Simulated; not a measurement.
Records of electronic-structure calculations.

### How cost and error scale: I-4 (COD entry) Al2CdS4, size series (56 atoms) repeated

The cell holds 56 atoms: 16 Al, 8 Cd and 32 S. Its edges and angles: a = 11.128 Å, b = 11.128 Å, c = 10.320 Å, α = 90.0°, β = 90.0°, γ = 90.0°. It derives from Al2CdS4 (I-4, COD entry), repeated 2×2×1. I-4 (COD entry) Al2CdS4 (cell 5.564, 5.564, 10.32, 90, 90, 90), 2 x 2 x 1 conventional cells; every coordinate displaced by a Gaussian of 0.08 A.

| Item | Value |
| --- | --- |
| method | Kohn-Sham DFT, RPBE, PAW (set soft_2), plane waves (and 1 further level or step) |
| program | unnamed code |
| settings of one run | cutoff 420 eV, 3×3×3 k-mesh, Gaussian occupations, smearing width 0.025 eV, threads 4, outputs asked (dos, eigenvalues, forces, populations, stress), repeats 1×1×1, PAW set soft 2 |
| cost | 5 runs, 8.8 min in all on 4 threads of Arm Neoverse V1, shared host (the runs of this entry) |
| notes | In some support-function runs the search for missed states was left out or partial. Filled and empty levels are parted by 2.29 eV (on the run’s k-points); a semilocal functional tends to put such gaps too low. |
| free energy per atom | -1853.0667 eV/atom |
| density | 3.063 g/cm³ |
| pressure | 2.595 GPa |
| r.m.s. force component | 1.189 eV/Å |
| spacing of highest filled and lowest empty level | 2.286 eV |
| wall time of the 5 DFT runs | 8.8 min |

Repeating the cell at Γ samples more k-points: in plane waves the energy difference from the dense mesh goes from 18.1 meV/atom at 56 atoms to 5.16 at 112, and the force difference from 24 to 7.3 meV/Å. At equal size the support functions lie 0.84 to 0.85 meV/atom below plane waves, likely because their grid holds more waves than 420 eV; no run tests this.

[Hosts, paths, dates, database ids (printed as entryN), source tags and the programs' standing remarks are cut or masked in the printed files.]
